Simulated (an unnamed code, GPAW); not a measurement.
## Accuracy in the optics of ZnH2O2 (model structure)

Aim: to see which settings the spectrum of ZnH2O2 (model structure) depends on. The cell was made here by substitution or stacking, whether or not such a phase is known. The cell is first relaxed with the unnamed code.

Main program and level: GPAW 26.7.0; DFT, LDA, plane-wave PAW (GPAW data sets), scalar-relativistic, RPA, optical limit.

This is a report of a sequence of runs, with most program output left out.

### Step 1. Set-up

The cell holds 5 atoms: 1 Zn, 2 O and 2 H. Cell: a = 2.987 Å, b = 2.987 Å, c = 31.348 Å, α = 90.0°, β = 90.0°, γ = 60.0°. All Mg replaced by Zn in a single layer of MgH2O2. Vacuum lies along c. The height across the vacuum is the one that the program set for its solve, not the one typed.

### Step 2. Relaxation

Spectra hang on bond lengths, so the cell is first brought to its minimum.

This step: DFT, LDA, plane-wave PAW, default files, scalar-relativistic, relaxation (unnamed code).

input.yaml reads:

```yaml
crystal:
  lattice:
    - [2.98731104, 0.0, 0.0]
    - [1.49365552, 2.58708725, 0.0]
    - [0.0, 0.0, 19.9770838]
  atoms:
    - { symbol: Zn, position: [0.3333, 0.3333, 0.5] }
    - { symbol: O, position: [0.0, 0.0, 0.54964773] }
    - { symbol: O, position: [0.6666, 0.6666, 0.45035227] }
    - { symbol: H, position: [0.9717, 0.9717, 0.59446009] }
    - { symbol: H, position: [0.6949, 0.6949, 0.40553991] }
  periodic: [true, true, false]
kpoints:
  mp_grid: { grid: [9, 9, 1] }
scf:
  occupations: { method: fermi_dirac, width: 0.05 }
hamiltonian:
  xc: lda
output:
  forces: true
  stress: true
relax:
  f_tol: 0.02
  max_steps: 50
  cell: {}
```

Command:

```sh
$ dft run input.yaml --threads 1 --pin off --max-ram 4096MiB --backend cpu --events-out ev --progress --plain --runs-dir out
```

Elapsed: 58 s, on 1 thread of Arm Neoverse V1, shared host; peak memory 0.46 GiB.

With the open boundary the program solves in a cell lengthened to 31.3 Å along the normal; volumes below are of that cell.

Step by step:

```
step  energy less that of the first step (eV)  largest force component (eV/Å)  volume (Å³)
   1                                   0.0000                          3.6818       242.27
   2                                  -0.3328                          0.7070       250.01
   3                                  -0.3836                          0.0645       258.64
   4                                  -0.3847                          0.0670       261.70
   5                                  -0.3893                          0.0159       262.02
   6                                  -0.3897                          0.0009       262.03
  7*                                  -0.4282                          0.0036       262.03
   8                                  -0.4269                          0.0042       264.96
   9                                  -0.4263                          0.0006       265.52
 10*                                  -0.4307                          0.0005       265.52
```

Relaxation steps marked * repeat the geometry before them on a plane-wave basis chosen anew for their cell, so energy and pressure can jump there.

The run keeps the 4 symmetry operations that it works with, so distortions that break them were not tested.

| cell as run | before | after | change |
| --- | --- | --- | --- |
| a (Å) | 2.987 | 3.127 | +4.7 % |
| b (Å) | 2.987 | 3.127 | +4.7 % |

The atoms that moved most (Å, along periodic axes as changes of fractional coordinates times the final cell, across vacuum about the mean position):

```csv
atom,dx,dy,dz,length
H4,0.133,0.077,0.093,0.179
H5,-0.133,-0.077,-0.093,0.179
O2,0.000,0.000,0.020,0.020
O3,0.000,0.000,-0.020,0.020
```

The relaxed structure:

```xyz
5
Lattice="3.1274 0.0000 0.0000 1.5637 2.7084 0.0000 0.0000 0.0000 31.3481" Properties=species:S:1:pos:R:3
Zn    1.5635    0.9027    9.9885
O    -0.0002   -0.0001   10.9999
O     3.1272    1.8055    8.9772
H     4.6909    2.7083   11.9682
H     3.1273    1.8055    8.0089
```

The relaxation ends with a largest force component of 4.7e-4 eV/Å.

### Step 3. Ground state

First the ground state: is it a metal or has it a gap?

This step: DFT, LDA, plane-wave PAW (GPAW data sets), scalar-relativistic, ground state (GPAW 26.7.0).

The cell differs from the one that the last finished run ended in (c 31.348 → 19.977 Å).

gs.py reads:

```python
from ase import Atoms
from ase.dft.bandgap import bandgap
from gpaw import GPAW, PW, FermiDirac

atoms = Atoms(['Zn', 'O', 'O', 'H', 'H'],
              cell=[[3.12736121, 0.00002535, 0.00000000],
                    [1.56370256, 2.70836158, 0.00000000],
                    [0.00000000, 0.00000000, 19.97708380]],
              scaled_positions=[[0.33330000, 0.33330000, 0.50000000],
                                [0.99996428, 0.99996428, 0.55062451],
                                [0.66663572, 0.66663572, 0.44937549],
                                [0.99995547, 0.99995547, 0.59909759],
                                [0.66664453, 0.66664453, 0.40090241]],
              pbc=[True, True, False])
atoms.calc = GPAW(mode=PW(400), xc='LDA', kpts={'size': (8, 8, 1), 'gamma': True},
                  occupations=FermiDirac(0.05), maxiter=150, txt='gs.txt')
print('energy (eV)', atoms.get_potential_energy())
print('Fermi level (eV)', atoms.calc.get_fermi_level())
print('valence electrons', atoms.calc.get_number_of_electrons())
print('gap (eV)', bandgap(atoms.calc, output=None)[0])
print('direct gap (eV)', bandgap(atoms.calc, direct=True, output=None)[0])
atoms.calc.write('gs.gpw')
```

Command:

```sh
$ OMP_NUM_THREADS=1 python gs.py
```

Read-outs, printed or worked out from the files:

| Property | Result |
| --- | --- |
| energy | -22.49 eV |
| Fermi energy | -1.266 eV |
| gap on the k-mesh | 1.988 eV |
| direct gap on the mesh | 1.988 eV |
| electrons | 26 |

There is a gap, 1.99 eV on this mesh (points off the mesh can give less), so no carriers' term is needed.

### Step 4. Bands for the response

At the fixed density, many empty bands are solved on the mesh of the response, since the spectrum sums over them.

This step: DFT, LDA, plane-wave PAW (GPAW data sets), scalar-relativistic, bands at fixed density (GPAW 26.7.0).

nscf.py reads:

```python
from ase.dft.bandgap import bandgap
from gpaw import GPAW, FermiDirac

calc = GPAW('gs.gpw').fixed_density(kpts={'size': (16, 16, 1), 'gamma': True}, nbands=59, convergence={'bands': 53},
                                    occupations=FermiDirac(0.001), txt='nscf.txt')
print('gap (eV)', bandgap(calc, output=None)[0])
print('direct gap (eV)', bandgap(calc, direct=True, output=None)[0])
print('top band over the Fermi level (eV)', min(calc.get_eigenvalues(kpt=k)[52] for k in range(len(calc.get_ibz_k_points()))) - calc.get_fermi_level())
calc.write('full.gpw', mode='all')
```

Command:

```sh
$ OMP_NUM_THREADS=1 python nscf.py
```

### Step 5. Dielectric function, RPA

Transitions between filled and empty bands, summed over the zone, give the optical response, so mesh, band count and broadening shape it.

The induced potential is part of this response.

This step: DFT, LDA, plane-wave PAW (GPAW data sets), scalar-relativistic, RPA, optical limit (GPAW 26.7.0).

df.py reads:

```python
from gpaw.response.df import DielectricFunction

df = DielectricFunction('full.gpw', frequencies={'type': 'nonlinear', 'domega0': 0.03, 'omega2': 8},
                        ecut=50,
                        eta=0.05,
                        nbands=53,
                        truncation='2D',
                        txt='df.txt')
for direction in ['x', 'y', 'z']:
    df.get_polarizability(xc='RPA', direction=direction, filename=f'df_{direction}.csv')
```

Command:

```sh
$ OMP_NUM_THREADS=1 python df.py
```

Read-outs, printed or worked out from the files:

```
static polarisability along x : 0.9449 Å
```

The absorbance of the free sheet, E ∥ x or y has structure finer than the step of the table below, so its rows give means over 0.25 eV, whole bins alone (the curve runs from 0 to 15.0 eV). Peaks (eV: height): 8.087: 4.66, 8.578: 6.17, 9.218: 7.34, 9.820: 7.74, 10.808: 6.63, 11.252: 6.79, 11.866: 6.94.

Sum at mesh points, not converged in k; values under the direct gap are tails of Lorentzian lines. The absorbance of the free sheet, E ∥ x or y by photon energy; means over each step:

photon energy (eV), absorbance of the free sheet, E ∥ x or y (%) and a bar:
```
     0.50       0.00 
     0.75       0.00 
     1.00       0.00 
     1.25       0.00 
     1.50       0.01 
     1.75       0.01 
     2.00       0.05 
     2.25       0.13 
     2.50       0.28 #
     2.75       0.57 ##
     3.00       0.98 ####
     3.25       1.11 ####
     3.50       2.41 #########
     3.75       1.61 ######
     4.00       1.29 #####
     4.25       1.68 ######
     4.50       1.38 #####
     4.75       1.04 ####
     5.00       1.76 ######
     5.25       1.15 ####
     5.50       1.15 ####
     5.75       1.73 ######
     6.00       1.27 #####
     6.25       2.89 ###########
     6.50       3.23 ############
     6.75       2.37 #########
     7.00       2.86 ##########
     7.25       2.15 ########
     7.50       2.68 ##########
     7.75       3.95 ##############
     8.00       4.37 ################
     8.25       3.77 ##############
     8.50       5.12 ###################
     8.75       4.12 ###############
     9.00       4.53 #################
     9.25       6.58 ########################
     9.50       4.14 ###############
     9.75       6.49 ########################
    10.00       6.71 ########################
    10.25       4.93 ##################
    10.50       5.90 #####################
    10.75       6.09 ######################
    11.00       5.64 #####################
    11.25       6.55 ########################
    11.50       5.79 #####################
    11.75       6.54 ########################
    12.00       6.38 #######################
    12.25       6.09 ######################
    12.50       6.10 ######################
    12.75       5.40 ####################
    13.00       5.13 ###################
    13.25       5.30 ###################
    13.50       5.77 #####################
    13.75       6.43 #######################
    14.00       7.01 ##########################
    14.25       7.01 ##########################
    14.50       7.42 ###########################
    14.75       8.23 ##############################
```

### Step 6. Scissors of 1.5 eV

The gap is opened by hand; the transitions move up and the static response falls.

Edit df.py of step 5 so:

```diff
@@ -7,4 +7,5 @@
                         truncation='2D',
+                        eshift=1.5,
                         txt='df.txt')
-for direction in ['x', 'y', 'z']:
+for direction in ['x']:
     df.get_polarizability(xc='RPA', direction=direction, filename=f'df_{direction}.csv')
```

Command:

```sh
$ OMP_NUM_THREADS=1 python df.py
```

This step gave:

```
static polarisability along x : 0.7817 Å
```

The absorbance of the free sheet has structure finer than the step of the table below, so its rows give means over 0.5 eV, whole bins alone (the curve runs from 0 to 15.0 eV). Peaks (eV: height): base run 8.09: 4.66, 8.58: 6.17, 9.22: 7.34, 9.82: 7.74, 10.81: 6.63, 11.25: 6.79, 11.87: 6.94; scissors of 1.5 eV 9.55: 5.54, 10.10: 6.80, 10.66: 8.58, 11.33: 8.79, 12.34: 7.60, 12.75: 7.63, 13.34: 7.53.

The runs together. The absorbance of the free sheet by photon energy; means over each step:

```
photon energy (eV)  base run (%)  scissors of 1.5 eV (%)
               0.5        5.5e-4                  2.1e-4
               1.0       0.00236                  8.2e-4
               1.5       0.00721                 0.00200
               2.0        0.0625                 0.00405
               2.5         0.295                 0.00780
               3.0         0.878                  0.0162
               3.5          1.94                   0.108
               4.0          1.39                   0.467
               4.5          1.36                    1.31
               5.0          1.55                    2.75
               5.5          1.31                    1.90
               6.0          1.57                    1.82
               6.5          3.12                    2.00
               7.0          2.64                    1.65
               7.5          2.70                    1.96
               8.0          4.22                    3.81
               8.5          4.65                    3.19
               9.0          4.91                    3.23
               9.5          4.99                    4.97
              10.0          6.54                    5.41
              10.5          5.54                    5.69
              11.0          6.05                    5.74
              11.5          6.12                    7.43
              12.0          6.43                    6.30
              12.5          5.90                    6.82
              13.0          5.25                    6.88
              13.5          5.75                    7.17
              14.0          6.93                    6.57
              14.5          7.45                    5.82
```

The static polarisability goes from 0.945 to 0.782 Å.

### Step 7. Broadening, 0.5 eV

The broadening is typed; it stands in for lifetimes and for the finite mesh, and it sets peak heights.

Edit df.py of step 6 so:

```diff
@@ -4,6 +4,5 @@
                         ecut=50,
-                        eta=0.05,
+                        eta=0.5,
                         nbands=53,
                         truncation='2D',
-                        eshift=1.5,
                         txt='df.txt')
```

Command:

```sh
$ OMP_NUM_THREADS=1 python df.py
```

Numbers from this step:

| Property | Result |
| --- | --- |
| static polarisability along x | 0.9377 Å |

The absorbance of the free sheet has structure finer than the step of the table below, so its rows give means over 0.5 eV, whole bins alone (the curve runs from 0 to 15.0 eV). Peaks (eV: height): base run 8.09: 4.66, 8.58: 6.17, 9.22: 7.34, 9.82: 7.74, 10.81: 6.63, 11.25: 6.79, 11.87: 6.94.

The runs together. Table of absorbance of the free sheet by photon energy; means over each step:

```
photon energy (eV)  base run (%)  broadening, 0.5 eV (%)
               0.5        5.5e-4                 0.00522
               1.0       0.00236                  0.0222
               1.5       0.00721                  0.0626
               2.0        0.0625                   0.163
               2.5         0.295                   0.394
               3.0         0.878                   0.793
               3.5          1.94                    1.21
               4.0          1.39                    1.34
               4.5          1.36                    1.37
               5.0          1.55                    1.43
               5.5          1.31                    1.57
               6.0          1.57                    1.94
               6.5          3.12                    2.42
               7.0          2.64                    2.65
               7.5          2.70                    3.05
               8.0          4.22                    3.67
               8.5          4.65                    4.16
               9.0          4.91                    4.62
               9.5          4.99                    5.07
              10.0          6.54                    5.41
              10.5          5.54                    5.50
              11.0          6.05                    5.68
              11.5          6.12                    5.83
              12.0          6.43                    5.89
              12.5          5.90                    5.77
              13.0          5.25                    5.68
              13.5          5.75                    5.98
              14.0          6.93                    6.56
              14.5          7.45                    7.20
```

The static polarisability goes from 0.945 to 0.938 Å.

### Step 8. Another setting tried

In this try the input is made faulty on purpose, to show what that does.

df.py reads:

```python
from gpaw.response.df import DielectricFunction

df = DielectricFunction('full.gpw', frequencies={'type': 'nonlinear', 'domega0': 0.03, 'omega2': 8},
                        ecut=50,
                        eta=0.05,
                        nbands=53,
                        txt='df.txt')
for direction in ['z']:
    df.get_dielectric_function(xc='RPA', direction=direction, filename=f'df_{direction}.csv')
```

Command:

```sh
$ OMP_NUM_THREADS=1 python df.py
```

The run finished. A setting was moved off its sound value on purpose, so it serves as a test and not as the result.

The fault put into the input: no Coulomb truncation for a sheet.

The cure is to go back to the base run's input.

### Step 9. Fewer bands

Transitions reach only as high as the empty bands summed, and the bands left out also lower the static response.

df.py reads:

```python
from gpaw.response.df import DielectricFunction

df = DielectricFunction('full.gpw', frequencies={'type': 'nonlinear', 'domega0': 0.03, 'omega2': 8},
                        ecut=50,
                        eta=0.05,
                        nbands=26,
                        truncation='2D',
                        txt='df.txt')
for direction in ['x']:
    df.get_polarizability(xc='RPA', direction=direction, filename=f'df_{direction}.csv')
```

Command:

```sh
$ OMP_NUM_THREADS=1 python df.py
```

Read-outs, printed or worked out from the files:

```
static polarisability along x : 0.8027 Å
```

(Continued in part 2 of 2.)

[Machine, clock and banner lines and Python warnings are left out of the logs.]

[Logs are printed without paths, hosts, clocks, repeated set-up lines and the standing remarks that a program may print on its own settings, such as how far it seeks lower states.]

[Hosts, paths, dates, database ids (printed as entryN), source tags and the programs' standing remarks are cut or masked in the printed files.]
